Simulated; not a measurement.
# Charge state 0 of Bi_Si in SiO2 (P3_121), part 2 of 2

Aim: the structure, spin and electronic states of Bi_Si in SiO2 (P3_121) with charge 0. The model is a cell of 72 host atoms with 1 Si taken out and 1 Bi put in.

Plane-wave PAW DFT, r2SCAN; relaxation and single points of a defect supercell.

So far: The structure; Geometry, r2SCAN.

**3. Single point on the relaxed structure**

Level of this step: plane-wave PAW DFT, r2SCAN; single point of a neutral defect supercell on the structure relaxed with r2SCAN; PAW set soft_1.

Defect states can disperse in a cell of this size, so the energy is taken again at a 2×2×2 shifted mesh, on the relaxed structure. This run also reports how far each state near the gap is spread, and the spin density at the nuclei.

The sampling is now a 2×2×2 shifted mesh.

Input file q0_M1.point/input.yaml:

```yaml
crystal:
  checkpoint: "../q0_M1.relax.run"
  host: checkpoint
basis:
  ecutwfc: 500
  xc_grid: 2
hamiltonian:
  xc: r2scan
  pseudopotentials: { kind: paw, paw: { folder: soft_1 } }
kpoints:
  mp_grid: { grid: [2, 2, 2], shift: [0.5, 0.5, 0.5] }
magnetization:
  spin_polarized: true
  initial_magnetization: 1
  spin_locking: { lock_magnetization: hard }
scf:
  occupations: { method: fermi_dirac, width: 0.01 }
  max_iter: 60
output:
  forces: true
  eigenvalues: true
  charged_corrections:
    epsilon: [2.49, 2.49, 2.52]
    static_epsilon: [4.64, 4.64, 4.86]
    defect_position: [0.265514, 0.265514, 0.5]
  eigenstates: { localisation: true }
  populations: true
  efg: {}
checkpoint:
  read: "../q0_M1.relax.run"
  write: "../q0_M1.point.run"
  compress: false
  write_wavefunctions: false
  write_every: 100000
```

The run is started by

```sh
dft run input.yaml --threads 4 --pin off --max-ram 15073MiB --backend cpu --events-out ev --progress --plain --runs-dir out
```

Numbers of over 12 decimals in the logs are rounded to 6 here.

Log:

```text
[...]
crystal.checkpoint: the structure is that of <dir>, a `relax` run, at its step 9: its result, under r2scan at a charge of 0 e; 72 atoms read, 0 with a starting moment; crystal.structure_sha256 for this input is
Bi: output.efg is read without spin–orbit coupling, which moves field gradients at and beside such atoms by some per cent and up to a factor of two; PAW files take it under magnetization.noncollinear and magnetization.spin_orbit
[...]
Crystal: 72 atoms, lattice volume = 908.797 Å³
Basis set: ecut = 500 eV, 23025 PW (Γ), exchange–correlation on 144×144×160 points (8 copies of the dense FFT grid, shifted against one another)
Bands: 270, of which v1, the nominal top of the filled ones, is band 198 counted from 1 (197 counted from 0)
Symmetry: 1 space group operations
[...]
k-points: 4 of 8 (time reversal used)
[...]
Stability of the state it starts from, as read at its close in the collinear treatment: not read, because the mixer in use, unlike msr1, does not test its closes by its own steps (another_mixer); its run was given moments
Starting moments: Σ|m| = 1 μB on 72 of 72 sites; this step starts from the density that it was given
[...]
SCF iter   6: F=-54488.385601 eV  HF=-54488.385601 eV  |F-HF|=3.16e-9  |Δ(HF+E_count)|=   1.09e-8  Δρ=8.52e-7 (↑8.52e-7 ↓8.44e-7)  dr2=2.12e-8  dr2_τ=2.21e-10  dr2_m=3.20e-10  M=1.000 μB ∫|m|=1.177 μB  ethr=1.75e-11  ⟨swp⟩=3.2  Hψ=5366  notcnv=0
SCF 1 converged in 6 iterations: F = -54488.385601 eV  dr2 = 2.12e-8
[...]
this state was not tested for a lower state beside it, because the mixer in use, unlike msr1, does not test its closes by its own steps (another_mixer; see scf.mixing.algorithm and scf.lower_state_search)
SCF converged after 6 iterations
Magnetization: 1.0000 μB (198.0000 up, 197.0000 down)
Absolute magnetization: 1.1716 μB (∫|ρ↑−ρ↓|, with the PAW one-centre terms)
[...]
Per-site moments (μB) at R_I (Å): [(7.256996135789321e-6, 0.665557), (0.000117587, 0.659594), (-3.4198578963678317e-5, 0.663346), [... 69 left out ...]
Free energy (F): -54488.385601 eV
[...]
Internal energy: -54488.385601 eV  (E = F + TS)
E sigma→0 (E₀):  -54488.385601 eV
Fermi energy:    4.314380 (↑ 6.484792, ↓ 3.608336) eV
[...]
--- Forces (eV/Å), atoms counted from 1 ---
  atom   1  Si    -0.00234202     0.00018088     0.00637356
  atom   2  Si    -0.00283969    -0.00103585    -0.00567019
  [... 1 atom left out ...]
  atom   4  O      0.01026496    -0.00899209     0.00484544
  [... 4 atoms left out ...]
  atom   9  O     -0.01079129    -0.00185594     0.00536154
  atom  10  Bi     0.00755028    -0.00441898     0.00480447
  [... 1 atom left out ...]
  atom  12  Si    -0.00086985    -0.00229731    -0.00676639
  [... 1 atom left out ...]
  atom  14  O      0.00384942     0.00592968     0.00103004
  [... 1 atom left out ...]
  atom  16  O     -0.00726356     0.00171644    -0.00821041
  [... 15 atoms left out ...]
  atom  32  O     -0.00163476     0.00263677     0.00327758
  [... 5 atoms left out ...]
  atom  38  Si    -0.00373271    -0.00761648    -0.00839638
  [... 6 atoms left out ...]
  atom  45  O     -0.00599584     0.00011844    -0.00005663
  [... 27 atoms left out ...]
  max |Σ_I F_I| component: 1.31e-3 eV/Å
--- PAW observables at the nuclei: V_zz in 10²¹ V/m², potentials from the cell's mean, atoms counted from 1 ---
  [... 2 lines on atoms farther from the defect left out ...]
  atom   2  Si V_zz =    +1.011549   η = 0.7331   by run symmetry: allowed
            electrostatic potential = -1354.785042 V   contact ρ = 12845.902130 e/Å³   contact ρ_s (e/Å³): all electrons -0.048130, valence -0.046105
  [... 2 lines on atoms farther from the defect left out ...]
  atom   4  O  V_zz =    +8.416465   η = 0.9837   by run symmetry: allowed
[...]
atom   9  O  V_zz =    +9.057252   η = 0.6620   by run symmetry: allowed
[...]
atom  10  Bi V_zz =    +9.636219   η = 0.3779   by run symmetry: allowed
[...]
atom  12  Si V_zz =    -1.035326   η = 0.3260   by run symmetry: allowed
[...]
atom  14  O  V_zz =    +9.067195   η = 0.8118   by run symmetry: allowed
[...]
atom  16  O  V_zz =    +9.205037   η = 0.5733   by run symmetry: allowed
[...]
atom  32  O  V_zz =    +8.768253   η = 0.2280   by run symmetry: allowed
[...]
atom  38  Si V_zz =    -1.261579   η = 0.8494   by run symmetry: allowed
[...]
atom  45  O  V_zz =    +8.615107   η = 0.3657   by run symmetry: allowed
[...]
--- Band table (eV; the first three rows and the last of 8) ---
[...]
[... further k-points left out ...]
--- Löwdin populations: 72 sites ---
  site symbol       q [e]    m [muB]
     0     Si      2.1981     0.0000
     1     Si      2.2453    -0.0045
  [... 1 atom left out ...]
     3      O      6.7605     0.2639
  [... 4 atoms left out ...]
     8      O      6.7872     0.1410
     9     Bi     13.1026     0.2178
  [... 1 atom left out ...]
    11     Si      2.2324     0.0025
  [... 1 atom left out ...]
    13      O      6.7786     0.2248
  [... 1 atom left out ...]
    15      O      6.8039     0.0878
  [... 15 atoms left out ...]
    31      O      6.7941    -0.0005
  [... 5 atoms left out ...]
    37     Si      2.2370    -0.0005
  [... 6 atoms left out ...]
    44      O      6.7986    -0.0013
  [... 27 atoms left out ...]
  spilling = 0.013181 (of n_electrons = 395.000000)
```

Wall time 4.4 min (4 threads of Arm Neoverse V2, shared host); peak memory 6.3 GiB.

The column dr2 measures how far the density is from self-consistency, as an energy; F and HF (Harris–Foulkes) agree once it is small.

Under r2SCAN at a 2×2×2 shifted mesh the largest force component on this structure is 0.01 eV/Å.

States next to the filling edge at the first k-point, on the run's own zero (eigenstates.tsv). The participation number counts the atoms that a state is spread over, of 72; bands count from 0.

```tsv
spin	band	energy (eV)	occupation	participation	largest share on	share
down	191	2.232	1.00	36.6	O68	0.06
down	192	2.239	1.00	33.2	O9	0.07
down	193	2.298	1.00	25.0	O9	0.12
down	194	2.347	1.00	26.8	O16	0.10
down	195	2.383	1.00	20.5	O4	0.16
down	196	2.405	1.00	10.7	O14	0.23
down	197	4.802	0.00	5.9	Bi10	0.24
down	198	9.534	0.00	6.7	Bi10	0.33
down	199	9.600	0.00	7.5	Bi10	0.32
down	200	9.831	0.00	58.4	Bi10	0.05
down	201	10.606	0.00	42.9	Bi10	0.09
up	192	2.222	1.00	29.6	O68	0.08
up	193	2.263	1.00	37.9	O4	0.06
up	194	2.289	1.00	18.5	O14	0.17
up	195	2.318	1.00	23.6	O16	0.12
up	196	2.341	1.00	31.3	O51	0.06
up	197	3.837	1.00	6.2	Bi10	0.24
up	198	9.226	0.00	5.6	Bi10	0.37
up	199	9.292	0.00	5.5	Bi10	0.38
up	200	9.784	0.00	57.4	Bi10	0.05
up	201	10.468	0.00	13.9	Bi10	0.22
up	202	10.649	0.00	55.2	Bi10	0.05
```

Under r2SCAN at the first k-point of a 2×2×2 shifted mesh, the highest filled state is spin up, spread over 6 of 72 atoms, and the lowest empty one, 0.97 eV above it, is spin down, spread over 6 of 72 atoms.

Löwdin populations of the atoms near the centre, and their excess over far atoms of the same element, which can also hold differences between inequivalent host sites (the log counts sites from 0):

```tsv
atom	distance from the centre (Å)	electrons	excess
Bi10	0.26	13.103	-
O16	1.83	6.804	0.014
O4	2.08	6.761	-0.030
O9	2.09	6.787	-0.003
O14	2.25	6.779	-0.012
Si12	3.08	2.232	0.032
Si2	3.20	2.245	0.045
Si38	3.29	2.237	0.037
```

The largest moments in the atoms' spheres: O4 0.22, O14 0.19, O9 0.12, Bi10 0.09, O16 0.08, O44 0.01 μB.

Contact couplings A = (2/3) μ0 ge μB gN μN ρs / (2S h), for each element's most abundant magnetic isotope:

```tsv
atom	isotope	distance from the centre (Å)	contact spin density (e/Å³)	A (MHz)
Bi10	209Bi	0.26	222	23997.2
O14	17O	2.25	1.10	-98.9
O4	17O	2.08	0.892	-80.2
O9	17O	2.09	0.689	-61.9
O16	17O	1.83	0.615	-55.3
O44	17O	4.40	0.0941	-8.5
Si12	29Si	3.08	0.0558	-7.3
Si2	29Si	3.20	-0.0481	6.3
O26	17O	3.49	0.0490	-4.4
O33	17O	4.26	0.0370	-3.3
```

**4. Results**

| Property | Result |
| --- | --- |
| charge | 0 |
| total moment | 1.00 μB, locked in the input |
| energy gained in the first finished relaxation of this state as set up | 20.83 eV, from the randomly displaced start |
| largest displacement from the ideal sites | 0.69 Å |
| neighbours of Bi10 | O 2.05, O 2.05, O 2.08, O 2.11, Si 3.18, O 3.25, Si 3.27, O 3.27, Si 3.27 Å |
| move of Bi10 off its site | 0.26 Å |
| highest filled state at the first k-point | spin up, spread over 6 of 72 atoms |
| lowest empty state at the first k-point | 0.97 eV above it, spin down, spread over 6 of 72 atoms |
| largest moment in an atom's sphere | 0.22 μB on O4 |
| largest contact hyperfine coupling | 23997 MHz (209Bi, Bi10) |

In words: At charge 0 the cell relaxes by 20.83 eV from its start (a figure that depends in part on that start) in its first finished relaxation; after the last one (r2SCAN) atoms stand up to 0.69 Å from the ideal sites; at the first k-point the highest filled state is spread over 6 of 72 atoms and the lowest empty one lies 0.97 eV above it. The energy fell by 20.830 eV from the randomly displaced start; against the sites as typed, O14 ends farthest off, by 0.69 Å, once the mean shift is taken out. Keep in mind: r2SCAN makes the gap too small and tends to spread out bound carriers; spin–orbit coupling, which can matter with heavy atoms, is left out.

[Logs are printed without paths, hosts, clocks, repeated set-up lines and the standing remarks that a program may print on its own settings, such as how far it seeks lower states.]

[Hosts, paths, dates, database ids (printed as entryN), source tags and the programs' standing remarks are cut or masked in the printed files.]

[A defect's name tells the site on which it was built; relaxed atoms can leave that site.]

[For some hosts the program warned that the k-mesh of the response run may be too coarse for force constants and the static dielectric constant; such warnings are not shown here.]
